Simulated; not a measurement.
## LaBr3 (P6_3/m): the host for defect calculations

Before any defect goes in: LaBr3 (P6_3/m) at rest, and how it screens a charge.

Program: an electronic-structure code. Level of theory: plane-wave PAW DFPT, PBEsol; dielectric tensors, Born charges and zone-centre modes of the host, in the first sound run; inputs show where later runs differ. Results are calculated unless marked as measured.

## Step 1: The starting structure

Symmetry: P6_3/m, No. 176, hexagonal system. Conventional cell: a = 7.941 Å, b = 7.941 Å, c = 4.439 Å, α = 90.00°, β = 90.00°, γ = 120.00°. La has 9 Br at 3.06 to 3.14 Å nearest. Nearest to Br lie 3 La at 3.06 to 3.14 Å. Farther neighbours and most contacts between anions are not listed.

## Step 2: Dielectric tensors of the host

The response to a uniform electric field gives the electronic dielectric tensor.

Contents of eps/input.yaml:

```yaml
crystal:
  lattice:
    - [7.9409962808, 2.85e-08, 0.0]
    - [-3.9704981651, 6.8771044963, 0.0]
    - [0.0, 0.0, 4.4392307723]
  atoms:
    - { symbol: La, position: [0.6666666667, 0.3333333333, 0.75] }
    - { symbol: La, position: [0.3333333333, 0.6666666667, 0.25] }
    - { symbol: Br, position: [0.6138261095, 0.7000071168, 0.75] }
    - { symbol: Br, position: [0.9138189927, 0.6138261095, 0.25] }
    - { symbol: Br, position: [0.3861738905, 0.2999928832, 0.25] }
    - { symbol: Br, position: [0.0861810073, 0.3861738905, 0.75] }
    - { symbol: Br, position: [0.2999928832, 0.9138189927, 0.75] }
    - { symbol: Br, position: [0.7000071168, 0.0861810073, 0.25] }
basis:
  ecutwfc: 420
hamiltonian:
  xc: pbesol
kpoints:
  mp_grid: { grid: [4, 4, 6] }
scf:
  occupations: { method: fixed }
  max_iter: 100
phonons:
  method: dfpt
  dielectric: true
  rigid_motions: translations
```

Launch:

```console
$ dft run input.yaml --threads 8 --pin off --max-ram 17899MiB --backend cpu --events-out ev --progress --plain --runs-dir out
```

Numbers of over 12 decimals in the logs are rounded to 6 here.

Log:

```text
[... repeated set-up lines and file paths are left out, and long positions are rounded to six places ...]
Engine: dft, aarch64-unknown-linux-gnu
Pseudopotentials: kind: paw
Pseudopotential: La, paw, valence charge 11, recommended cutoff 420 eV (normal), La.paw
Pseudopotential: Br, paw, valence charge 7, recommended cutoff 420 eV (normal), Br.paw
Functional definition: PBEsol
  exchange = pbesol_x
  correlation = pbesol_c
Crystal: 8 atoms, lattice volume = 242.431 Å³
Basis set: ecut = 420 eV, 4737 PW (Γ), exchange–correlation on 108×108×60 points (8 copies of the dense FFT grid, shifted against one another)
Bands: 40, of which v1, the nominal top of the filled ones, is band 32 counted from 1 (31 counted from 0)
Symmetry: 12 space group operations
k-points: 52 of 96 (irreducible under 1 space group operation, time reversal used)
Non-local potential: La, projectors of the file, l = 0: 3, l = 1: 2, l = 2: 2, l = 3: 3
Non-local potential: Br, projectors of the file, l = 0: 2, l = 1: 2, l = 2: 2
PAW form: soft (Blöchl's): semilocal exchange-correlation on the pseudo side does not see the compensation charge
PAW frozen core: La, regenerated for the run's functional, and the local potential with it (the file was generated under x = pbe(κ = 0.804, μ = 0.219515), c = pbe(β = 0.066725))
PAW frozen core: Br, regenerated for the run's functional, and the local potential with it (the file was generated under x = pbe(κ = 0.804, μ = 0.219515), c = pbe(β = 0.066725))
PAW one-centre angular grid: La, 590 points (default); XC on 64 Gauss nodes
PAW one-centre angular grid: Br, 110 points (default); XC on 64 Gauss nodes
Initial density: superposition of atomic densities (neutral atoms: chi_scale 0, normalization atom), corrected by the library's trained network
Initial wavefunctions: pseudopotential atomic-orbital guess
Functional: x = pbesol(κ = 0.804, μ = 0.123457), c = pbesol(β = 0.046)
SCF iter   1: F=—  HF=-28757.661205 eV  |F-HF|=—  |Δ(HF+E_count)|=         —  Δρ=3.53e-3  dr2=3.25e-2  ethr=1.77e-3  ⟨swp⟩=5.5  Hψ=8410  notcnv=0  defer=164
preconditioner: auto → Resta (q_TF=auto, 2.185 Å⁻¹)  ε∞=4.5  [insulator: Δε(μ)=3.072 eV  Ē_g=9.941 eV  n_scr=44 (ndim 8)  ℏωp=18.5 eV  f_vac=0.070  ε∞_Penn≈4.5]
SCF iter   2: F=—  HF=-28757.661830 eV  |F-HF|=—  |Δ(HF+E_count)|=   6.25e-4  Δρ=1.81e-3  dr2=5.70e-3  ethr=5.08e-5  ⟨swp⟩=3.1  Hψ=3954  notcnv=0  defer=309
SCF iter   3: F=—  HF=-28757.665169 eV  |F-HF|=—  |Δ(HF+E_count)|=   3.34e-3  Δρ=4.27e-4  dr2=3.13e-4  ethr=8.91e-6  ⟨swp⟩=3.0  Hψ=3709  notcnv=0  defer=311
SCF iter   4: F=—  HF=-28757.665507 eV  |F-HF|=—  |Δ(HF+E_count)|=   3.37e-4  Δρ=7.61e-5  dr2=1.46e-5  ethr=4.89e-7  ⟨swp⟩=2.2  Hψ=3457  notcnv=0  defer=308
SCF iter   5: F=—  HF=-28757.665520 eV  |F-HF|=—  |Δ(HF+E_count)|=   1.34e-5  Δρ=1.54e-5  dr2=7.81e-7  ethr=2.28e-8  ⟨swp⟩=2.0  Hψ=3259  notcnv=0  defer=190
SCF iter   6: F=—  HF=-28757.665632 eV  |F-HF|=—  |Δ(HF+E_count)|=   1.12e-4  Δρ=2.88e-6  dr2=3.49e-8  ethr=1.22e-9  ⟨swp⟩=2.0  Hψ=3426  notcnv=0  defer=103
SCF iter   7: F=—  HF=-28757.665632 eV  |F-HF|=—  |Δ(HF+E_count)|=   6.40e-8  Δρ=7.86e-7  dr2=3.74e-9  ethr=5.46e-11  ⟨swp⟩=2.0  Hψ=3491  notcnv=0  defer=103
SCF iter   8: F=—  HF=-28757.665632 eV  |F-HF|=—  |Δ(HF+E_count)|=   9.99e-9  Δρ=2.29e-7  dr2=3.81e-10  ethr=5.85e-12  ⟨swp⟩=2.1  Hψ=3191  notcnv=0  defer=103
SCF iter   9: F=-28757.665632 eV  HF=-28757.665632 eV  |F-HF|=4.00e-11  |Δ(HF+E_count)|=   1.31e-9  Δρ=6.06e-8  dr2=1.89e-11  ethr=1.00e-12  ⟨swp⟩=15.3  Hψ=16007  notcnv=0
SCF 1 converged in 9 iterations: F = -28757.665632 eV  dr2 = 1.89e-11
  greatest PAW one-centre occupation: 0.972 electrons in one spin orbital (limit 2), on the La atom at site 1 (counted from 0), in its partial waves of l = 0
NSCF: frozen V_eff on 2 k-points
DFPT response loops at Γ: preconditioner auto → Resta (q_TF=auto, 2.185 Å⁻¹)  ε∞=4.4 (no band partly filled); β = 1.00, the filter's whole step (`scf.mixing.beta` (0.50) is not read by the response loops at its default; [...]
── the response to a field inside a basis, on 4×4×6 k-points: an SCF that follows is theirs, and a resumed run solves both again ──
Bands: 33, of which v1, the nominal top of the filled ones, is band 32 counted from 1 (31 counted from 0)
k-points: 24 of 96 (irreducible under 4 space group operations)
Initial density: handed on by an earlier stage of this run
Initial wavefunctions: pseudopotential atomic-orbital guess (no wavefunctions were taken with the density)
Eigensolver: Dense (24 Hₖ)
SCF iter   1: F=—  HF=-28757.519530 eV  |F-HF|=—  |Δ(HF+E_count)|=         —  Δρ=2.51e-4  dr2=7.00e-5  ethr=1.00e-1
SCF iter   2: F=—  HF=-28757.519569 eV  |F-HF|=—  |Δ(HF+E_count)|=   3.86e-5  Δρ=1.40e-4  dr2=2.36e-5  ethr=1.09e-7
SCF iter   3: F=—  HF=-28757.519588 eV  |F-HF|=—  |Δ(HF+E_count)|=   1.90e-5  Δρ=1.24e-5  dr2=4.44e-7  ethr=3.69e-8
SCF iter   4: F=-28757.519589 eV  HF=-28757.519589 eV  |F-HF|=5.83e-8  |Δ(HF+E_count)|=   5.15e-7  Δρ=2.07e-6  dr2=3.28e-8  ethr=6.93e-10
SCF 1 converged in 4 iterations: F = -28757.519589 eV  dr2 = 3.28e-8
DFPT response loops at Γ: preconditioner auto → Resta (q_TF=auto, 2.185 Å⁻¹)  ε∞=4.3 (no band partly filled); β = 1.00, the filter's whole step (`scf.mixing.beta` (0.50) is not read by the response loops at its default; [...]
SCF converged after 9 iterations
Free energy (F): -28757.665632 eV
Harris-Foulkes:  -28757.665632 eV  (|F-HF|=4.00e-11)
Internal energy: -28757.665632 eV  (E = F + TS)
E sigma→0 (E₀):  -28757.665632 eV
Fermi energy:    4.757426 eV
--- Per-component energies (eV) ---
  E_band       = -223.100323
  E_kinetic    = 1184.341768
  E_local      = -2364.353600  (includes V_loc(G=0)·N_el)
  E_nonlocal   = 620.167855
  E_hartree    = 729.531966
  E_xc         = -1847.759183
  E_vxc        = -919.963319  (∫ρ·V_xc dr)
  E_paw        = -23876.199055  (= ΣΔE_a)
  E_vpaw       = -202.356875  (= ΣTr[D̂ρ^β])
  E_aug_tail   = -0.000002  (compensation charges beyond the density's cutoff)
  E_ewald      = -3204.288023
  E_core_change = 0.892641  (= ΣΔE_core)
  E_smearing   = -0.000000  (= −TS)
  E_closure    = -0.000000  (closes the sum)
  Σ components = -28757.665632   (vs F -28757.665632, Δ=0.00e0)
--- Band table (eV; the first three rows and the last of 52) ---
  k-point 0: bands = ["-26.6175", "-26.6101", "-10.7653", "-10.7653", [... 32 left out ...] "8.0832", "8.1139", "8.1139", "8.1343"]
  k-point 1: bands = ["-26.6141", "-26.6077", "-10.7033", "-10.7033", [... 32 left out ...] "8.0767", "8.0767", "8.0853", "8.1213"]
  [... further k-points left out ...]
--- Phonons (Γ-DFPT): 5 representative perturbations + reference, on 52 of 96 k-points (Σ response iterations 15) ---
  k mesh reduced under 1 symmetry operation, with k and −k counted as one. Each operation leaves every solved perturbation unchanged. A smaller set is not considered because the run solves the response to a homogeneous field
  ASR residual: 2.318e-4 → 0.000e0 eV/Å²; symmetrization residual: 1.749e-5 eV/Å²
  ASR residual per site (eV/Å²): 1.54e-4 1.54e-4 1.79e-4 2.32e-4 1.79e-4 2.32e-4 1.66e-4 1.66e-4
  Γ frequencies (cm⁻¹): 0.00 0.00 0.00 72.52 73.11 73.11 75.07 102.87 102.87 106.51 111.82 111.82 114.96 114.96 123.30 128.25 128.25 128.75 132.86 132.86 138.26 138.26 144.19 155.56
  ε∞ (high-frequency dielectric tensor):
        4.485994    -0.000000     0.000000
       -0.000000     4.485994    -0.000000
        0.000000    -0.000000     4.948122
  ε⁰ (static dielectric tensor: ions relaxed, cell fixed):
        8.782051    -0.000000    -0.000000
       -0.000000     8.782051     0.000000
       -0.000000     0.000000    11.402702
  ε⁰ − ε∞ (ionic part):
        4.296057    -0.000000    -0.000000
       -0.000000     4.296057     0.000000
       -0.000000     0.000000     6.454580
  softest optical mode at Γ: 72.52 cm⁻¹; the repairs (sum rule, projections) moved no ω² at Γ by more than (1.63 cm⁻¹)²
  Born effective charges Z* (e; rows j = field, columns β = displacement):
    site 0:
         3.67465    0.06037    0.00000
        -0.06037    3.67465   -0.00000
         0.00000   -0.00000    4.61088
    site 1:
         3.67465    0.06037    0.00000
        -0.06037    3.67465   -0.00000
         0.00000   -0.00000    4.61088
    site 2:
        -1.53617    0.46103   -0.00000
         0.50128   -0.91359    0.00000
        -0.00000   -0.00000   -1.53696
    site 3:
        -1.48593   -0.53028   -0.00000
        -0.49004   -0.96383    0.00000
        -0.00000    0.00000   -1.53696
    site 4:
        -1.53617    0.46103   -0.00000
         0.50128   -0.91359    0.00000
        -0.00000   -0.00000   -1.53696
    site 5:
        -1.48593   -0.53028   -0.00000
        -0.49004   -0.96383    0.00000
        -0.00000    0.00000   -1.53696
    site 6:
        -0.65255    0.00888    0.00000
         0.04913   -1.79722   -0.00000
         0.00000   -0.00000   -1.53696
    site 7:
        -0.65255    0.00888    0.00000
         0.04913   -1.79722    0.00000
         0.00000   -0.00000   -1.53696
  Z* charge neutrality: 1.179e-2 e pre-enforcement
  solved inside a basis spanned on kpoints, on 4×4×6 k-points, its susceptibility summed on 6×6×8: ε∞ is read to err by 2.7e-2, Z* by 1.8e-2 e (field_mesh: kpoints solves on kpoints); Z* is corrected for what the basis lacks
  optical modes at Γ without the LO–TO term, one row a degenerate level:
      ω (cm⁻¹)  modes    IR ((D/Å)²/amu)
         72.52      1             0.0000
         73.11      2             0.0000
         75.07      1             0.0000
        102.87      2             0.0000
        106.51      1             0.0000
        111.82      2             4.6846
        114.96      2             0.0000
[...]
optical modes at Γ + LO–TO along q̂ = [1.0000, 0.0000, 0.0000]:
      ω (cm⁻¹)  modes    IR ((D/Å)²/amu)
[...]
optical modes at Γ + LO–TO along q̂ = [0.0000, 1.0000, 0.0000]:
      ω (cm⁻¹)  modes    IR ((D/Å)²/amu)
[...]
optical modes at Γ + LO–TO along q̂ = [0.0000, 0.0000, 1.0000]:
      ω (cm⁻¹)  modes    IR ((D/Å)²/amu)
[...]
75.07      1             0.0000
        102.87      2             0.0000
        106.51      1             0.0000
        111.82      2             4.6846
        114.96      2             0.0000
        128.25      2             0.0000
        128.75      1             0.0000
        132.86      2            10.6262
        138.26      2             0.0000
        144.19      1             0.0000
        155.56      1             0.0000
        187.18      1            11.1545
```

Elapsed: 1.7 min, on 8 threads of Arm Neoverse V1, shared host; peak memory 2.7 GiB; 13 min of CPU time.

The column dr2 measures how far the density is from self-consistency, as an energy; F and HF (Harris–Foulkes) agree once it is small.

Electronic dielectric tensor:

```
4.49 0.00 0.00
0.00 4.49 0.00
0.00 0.00 4.95
```

Static dielectric tensor:

```
 8.78  0.00  0.00
 0.00  8.78  0.00
 0.00  0.00 11.40
```

The principal values of the electronic dielectric tensor are 4.49, 4.49 and 4.95. The principal values of the static dielectric tensor are 8.78, 8.78 and 11.40.

[end of part 1 of 3]

[Logs are printed without paths, hosts, clocks, repeated set-up lines and the standing remarks that a program may print on its own settings, such as how far it seeks lower states.]

[Hosts, paths, dates, database ids (printed as entryN), source tags and the programs' standing remarks are cut or masked in the printed files.]

[Runs of the host that timed out are not shown.]

[For some hosts the program warned that the k-mesh of the response run may be too coarse for force constants and the static dielectric constant; such warnings are not always shown.]
